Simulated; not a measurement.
# Be2C (Fm-3m): H_i (8-fold void), q = +1, part 2 of 2

How does the lattice of Be2C (Fm-3m) respond to H_i (8-fold void) at charge +1, and which states lie at the filling edge? The model is a cell of 81 host atoms with 1 H put in.

Plane-wave PAW DFT, PBE; relaxation and single points of a defect supercell at fixed charge in a uniform background.

So far. Step 2 (Relaxation, PBE): After 60 cycles the residual stands at 0.39, against 0.052 at cycle 31 and a least value of 0.046. The cap of 60 cycles in the input ended the loop.

## (4) Single point

Level of this step: plane-wave PAW DFT, PBE; single point of a charged defect supercell on the structure relaxed with PBE.

Defect states can disperse in a cell of this size, so the energy is taken again at a 2×2×2 shifted mesh, on the relaxed structure. This run also reports how far each state near the gap is spread.

The sampling is now a 2×2×2 shifted mesh.

qp1.point/input.yaml

```yaml
crystal:
  checkpoint: "../qp1.relax_smeared.run"
  host: checkpoint
total_charge: 1
basis:
  ecutwfc: 420
  xc_grid: 2
hamiltonian:
  xc: pbe
kpoints:
  mp_grid: { grid: [2, 2, 2], shift: [0.5, 0.5, 0.5] }
scf:
  occupations: { method: fermi_dirac, width: 0.01 }
  max_iter: 60
output:
  forces: true
  eigenvalues: true
  charged_corrections:
    epsilon: 6.98
    static_epsilon: 14.93
    defect_position: [0.166667, 0.833333, 0.833333]
  eigenstates: { localisation: true }
  populations: true
  band_densities: [{ bands: [v1, v1] }, { bands: [c1, c1] }]
  write_density: true
  write_potential: true
  volumetric_format: npy
  elf: true
checkpoint:
  read: "../qp1.relax_smeared.run"
  write: "../qp1.point.run"
  compress: false
  write_wavefunctions: false
  write_every: 100000
```

Started as:

```sh
$ dft run input.yaml --threads 2 --pin off --max-ram 3768MiB --backend cpu --events-out ev --progress --plain --runs-dir out
```

Numbers of over 12 decimals in the logs are rounded to 6 here.

The log of the run:

```text
[...]
crystal.checkpoint: the structure is that of <dir>, a `relax` run, at its step 10: its result, under pbe at a charge of 1 e; 82 atoms read, 0 with a starting moment; crystal.structure_sha256 for this input is
[...]
Crystal: 82 atoms, lattice volume = 547.374 Å³
Basis set: ecut = 420 eV, 10777 PW (Γ), exchange–correlation on 128×128×128 points (8 copies of the dense FFT grid, shifted against one another)
Bands: 190, of which v1, the nominal top of the filled ones, is band 108 counted from 1 (107 counted from 0)
Symmetry: 1 space group operations
[...]
k-points: 4 of 8 (time reversal used)
[...]
iter 1 solved again at ethr=2.09e-3 eV; its pass at ethr=3.10e-3 eV (dr2=4.52e0 eV) is discarded
[...]
SCF iter  11: F=-11825.131611 eV  HF=-11825.131611 eV  |F-HF|=7.53e-9  |Δ(HF+E_count)|=   6.67e-8  Δρ=1.14e-6  dr2=1.08e-8  ethr=4.63e-11  ⟨swp⟩=17.0  Hψ=6761  notcnv=0
SCF 1 converged in 11 iterations: F = -11825.131611 eV  dr2 = 1.08e-8
[...]
SCF converged after 11 iterations
Free energy (F): -11825.131611 eV
[...]
Internal energy: -11825.120188 eV  (E = F + TS)
E sigma→0 (E₀):  -11825.125900 eV
Entropy (-TS):   -0.011423 eV (-0.139 meV/atom)
Fermi energy:    9.311212 eV
[...]
--- Forces (eV/Å), atoms counted from 1 ---
  atom   1  Be     0.17826835     0.15992827     0.16114124
  atom   2  Be    -0.16053385     0.00625951     0.00782005
  [... 5 atoms left out ...]
  atom   8  Be     0.42585957    -0.71780230     0.42639126
  [... 7 atoms left out ...]
  atom  16  Be    -0.41264829     0.70135959    -0.41210694
  [... 3 atoms left out ...]
  atom  20  Be     0.41637031     0.42099291    -0.71041323
  [... 1 atom left out ...]
  atom  22  Be    -0.41822016    -0.41554092     0.70612929
  [... 2 atoms left out ...]
  atom  25  Be     0.75025806     0.75576589     0.74738832
  atom  26  Be    -0.75178903    -0.74776423    -0.75097492
  [... 9 atoms left out ...]
  atom  36  C     -0.01838209    -0.01600843    -0.72259236
  [... 16 atoms left out ...]
  atom  53  Be    -0.71266576     0.41984150     0.41597008
  [... 25 atoms left out ...]
  atom  79  Be     0.70664453    -0.41662741    -0.42022726
  [... 2 atoms left out ...]
  atom  82  H     -0.00050576     0.00121732     0.00025769
  max |Σ_I F_I| component: 5.78e-6 eV/Å
--- Charged-cell corrections in eV (Makov–Payne, q = +1.000 e, ε = 6.980 of the electrons, 14.930 with the ions) ---
[...]
E_corr1          = +0.364204  (monopole, q²α_M/2εL)
  F Makov-Payne    = n/a  (the rows are of the electrons' constant alone; dft place-levels tells what screens the charge)
[...]
--- Band table (eV) ---
[...]
[... further k-points left out ...]
--- Löwdin populations: 82 sites ---
  site symbol       q [e]
     0     Be      0.5490
     1     Be      0.5453
  [... 5 atoms left out ...]
     7     Be      0.5554
  [... 7 atoms left out ...]
    15     Be      0.5554
  [... 3 atoms left out ...]
    19     Be      0.5553
  [... 1 atom left out ...]
    21     Be      0.5554
  [... 2 atoms left out ...]
    24     Be      0.5543
    25     Be      0.5542
  [... 9 atoms left out ...]
    35      C      6.2436
  [... 16 atoms left out ...]
    52     Be      0.5553
  [... 25 atoms left out ...]
    78     Be      0.5554
  [... 2 atoms left out ...]
    81      H      1.3959
  spilling = 0.074495 (of n_electrons = 216.000000)
--- Band densities, each state counted as filled ---
  window                                       electrons  max residual (eV)  cut levels
  bands: [v1, v1]                               2.000000             2.9e-8           1
  bands: [c1, c1]                               2.000000             2.9e-8           1
```

Run time: 76 s. Hardware: 2 threads of Arm Neoverse V2, shared host; peak memory 1.4 GiB.

Under PBE at a 2×2×2 shifted mesh the largest force component on this structure is 0.76 eV/Å, so it isn't at rest in these settings.

States next to the filling edge at the first k-point, on the run's own zero (eigenstates.tsv). The participation number counts the atoms that a state is spread over, of 82; bands count from 0.

```tsv
spin	band	energy (eV)	occupation	participation	largest share on	share
both	101	8.228	2.00	41.6	C81	0.05
both	102	8.255	2.00	36.5	C27	0.08
both	103	8.425	2.00	54.2	C18	0.03
both	104	8.425	2.00	54.2	C81	0.03
both	105	8.682	2.00	51.9	H82	0.04
both	106	9.016	2.00	12.5	H82	0.25
both	107	9.338	0.13	46.9	C69	0.03
both	108	9.338	0.13	46.9	C69	0.03
both	109	11.961	0.00	79.9	C57	0.01
both	110	11.961	0.00	79.9	C24	0.02
both	111	12.365	0.00	74.1	Be29	0.02
```

Löwdin populations of the atoms near the centre, and their excess over far atoms of the same element, which can also hold differences between inequivalent host sites (the log counts sites from 0):

```tsv
atom	distance from the centre (Å)	electrons	excess
H82	0.00	1.396	-
Be25	1.80	0.554	0.005
Be26	1.80	0.554	0.005
Be8	1.83	0.555	0.006
Be22	1.83	0.555	0.006
Be79	1.83	0.555	0.006
Be53	1.83	0.555	0.006
Be20	1.84	0.555	0.006
```

ELF in the ac plane at fractional y = 0.833, through the centre, with atoms of H within 0.45 Å of it. It is the smooth field of the valence electrons, not physical close to the nuclei.

Ten even steps from '0' (0.03) to '9' (0.98), each cell a mean:
```
32223344433333444433333444
32343234432112344431112344
32487523331000124421000133
32489842332000013331000023
33369963333100012332100013
43334642334310012444210013
44332222344432223444432223
34433333334433333444433333
33333344433333444433333444
32111234432112345431112344
32100123431000134421000234
32100012332000013331000023
43200002333100012332100013
44321012344310012444210013
45432222345432223445432223
44443333344443333344433333
33333344433333444433333444
32111234432112344431112344
32100123431000124421000234
32100012332000013331000023
43200002343100012332100013
44321012344310012444210013
44432222345432223455432223
33333333344443333444433333
```
Columns run along a (9.2 Å), rows up along c (9.2 Å). Atoms in or near the plane, at fractional coordinates: H at (0.17, 0.83).

Valence density in the ac plane at fractional y = 0.833, through the centre, with atoms of H within 0.45 Å of it. It is the smooth field of the valence electrons, not physical close to the nuclei.

Ten steps, logarithmic in the rise over the least value, from '_' (0.1 e/Å³) to '@' (1.3 e/Å³), each cell a mean:
```
********************++++++**********++++++++********
******************++========++******++======++******
******%%%%##******++==--::::==++****++==::::--==++**
******%%@@%%********++--..__::==++**++==::__..--++**
******##@@%%##******++==::..::--++****++==::..::==++
**********##**********++==----==++******++==----==++
************************++++++++++********++++++++++
****************************************************
**++++++++**********++++++**********++++++++********
**++======++******++++======++******++======++******
**++--::::--++****++==--::::==++****++==::::--==****
**++==..__..==++****++--____::==++**++==::__..--++**
****++--....--==****++==::..::--++****++==::..::==++
******++------==******++==----==++******++==----==++
********++++++++**********++++++++********++++++++++
****************************************************
**++++++++**********++++++**********++++++++********
**++======++******++++======++******++======++******
**++--::::--++****++==--::::==++****++==::::--==****
**++--..__::==++****++--..__::==++**++==::__..--++**
****++--....--==****++==::..::--++****++==::..::==++
******++------==******++==----==++******++==----==++
********++++==++**********++++++++********++++==++++
****************************************************
```
Columns run along a (9.2 Å), rows up along c (9.2 Å). Atoms in or near the plane, at fractional coordinates: H at (0.17, 0.83).

Electrostatic potential energy in the ac plane at fractional y = 0.833, through the centre, with atoms of H within 0.45 Å of it. With pseudopotentials it is smooth inside the atoms' cores, unlike the true potential.

Ten even steps from '_' (-7 eV) to '@' (11 eV), each cell a mean:
```
**##******==....++##########==..::**##########--..::
==########**::__::##%%@@@@%%**::__==##%%@@@@%%++..__
++####==--****----**%%@@@@@@%%**==++##@@@@@@@@%%++--
**####::__::####****%%@@@@@@@@%%######%%@@@@@@@@%%**
++++****....**##**++**%%@@@@@@@@%%****##@@@@@@@@%%##
--..--**##**####++..::**%%@@@@@@%%++::--##@@@@@@@@##
++____==########**::__--##%%%%%%%%**..__==##%%%%%%##
##++--==**++==++**++--==**##**++**##++--==**##****##
##########++..__==##########++..::**########**--..--
**%%@@@@%%##--__::**%%@@@@%%**::__==##%%@@@@%%++....
**%%@@@@@@@@##++==**%%@@@@@@%%**==++##@@@@@@@@%%++==
##%%@@@@@@@@@@%%####%%@@@@@@@@%%######%%@@@@@@@@%%##
****%%@@@@@@@@%%##**##%%@@@@@@@@%%****##@@@@@@@@@@##
--::++%%@@@@@@%%**----**%%@@@@@@%%++::--##@@@@@@@@##
==__..**%%%%%%%%##--__--##%%%%%%%%**..__==##%%%%%%##
##++--++##**++**##**====**##**++**##++--==**##****##
##########**::..++##########==..::**########**--..--
**%%@@@@%%##==__::**%%@@@@%%**::__==##%%@@@@%%++....
**%%@@@@@@@@##++==**%%@@@@@@%%**==++##@@@@@@@@%%++==
##%%@@@@@@@@@@%%####%%@@@@@@@@%%######%%@@@@@@@@%%##
****%%@@@@@@@@%%##**##%%@@@@@@@@%%****##@@@@@@@@@@##
==::++##@@@@@@%%**----**%%@@@@@@%%++::==##@@@@@@%%##
==__..++##%%%%%%##--__--##%%%%%%%%**..__==##%%%%%%##
**--::==****++**##**====**##**++**##++--==####**++**
```
Columns run along a (9.2 Å; values clipped at the 3rd and 97th percentile), rows up along c (9.2 Å). Atoms in or near the plane, at fractional coordinates: H at (0.17, 0.83).

From the caveats of place-levels on the PBE run of this state at a 2×2×2 shifted mesh, each cut to its opening words:

- charge +1: how wide its charge is, is not read beside other atoms or cores, and a band state would take no correction
- charge +1: a band-filling correction moves a carrier to the host's band edge, which changes its energy by -0.572 eV
- charge +1: the host's ions (past the first shell or, of a walk that freed a part, those that it held) aren't shown at rest: they stand up to 0.022 Å off their sites, 0.13 [...]
- charge +1: its sublattices stand up to 0.0158 Å off the host's, which by the two runs' forces adds about +0.12 eV to its energy against the host's, and moves the band [...]
- charge +1: its displacements don't fall off away from the defect: farther atoms stand 0.016 Å off the host's places

## (5) Summary of results

| Property | Result |
| --- | --- |
| charge | +1 |
| total moment | none, the run has no spin polarisation |
| energy gained in the first finished relaxation of this state as set up | 4.44 eV, from the start as set up |
| largest displacement from the places given at the start | 0.08 Å |
| neighbours of H82 | Be 1.80, Be 1.80, Be 1.83, Be 1.83, Be 1.83, Be 1.83, Be 1.83, Be 1.84 Å |
| states at the filling edge | filled in part |

In words: At charge +1 the cell relaxes by 4.44 eV from its start (a figure that depends in part on that start) in its first finished relaxation; after the last one (PBE) atoms stand up to 0.08 Å from the places given at the start. place-levels (PBE) holds charge +1 at 0 μB, and puts (+1/0) at 0.00 eV (with band filling) above the valence top, with a gap of 1.17 eV. The energy fell by 4.439 eV from the randomly displaced start; against the sites as typed, Be26 ends farthest off, by 0.08 Å, once the mean shift is taken out. Under PBE at a 2×2×2 shifted mesh, some levels at the filling edge are filled in part, under a smearing of 0.01 eV. Under PBE at a 2×2×2 shifted mesh, the place-levels run that reads this state adds a band-filling term of -0.57 eV, which it does where it finds carriers beyond a band edge of the host. Fixed occupations did not converge here, and a width of 0.01 eV did. Filled and empty levels lie under 1 eV apart, and no spin-polarised run was made, so a triplet could lie lower. What this leaves open: PBE makes the gap too small and tends to spread out bound carriers; force components of up to 0.76 eV/Å remain in a run at the final settings.

[Logs are printed without paths, hosts, clocks, repeated set-up lines and the standing remarks that a program may print on its own settings, such as how far it seeks lower states.]

[Hosts, paths, dates, database ids (printed as entryN), source tags and the programs' standing remarks are cut or masked in the printed files.]

[A defect's name tells the site on which it was built; relaxed atoms can leave that site.]

[For some hosts the program warned that the k-mesh of the response run may be too coarse for force constants and the static dielectric constant; such warnings are not shown here.]
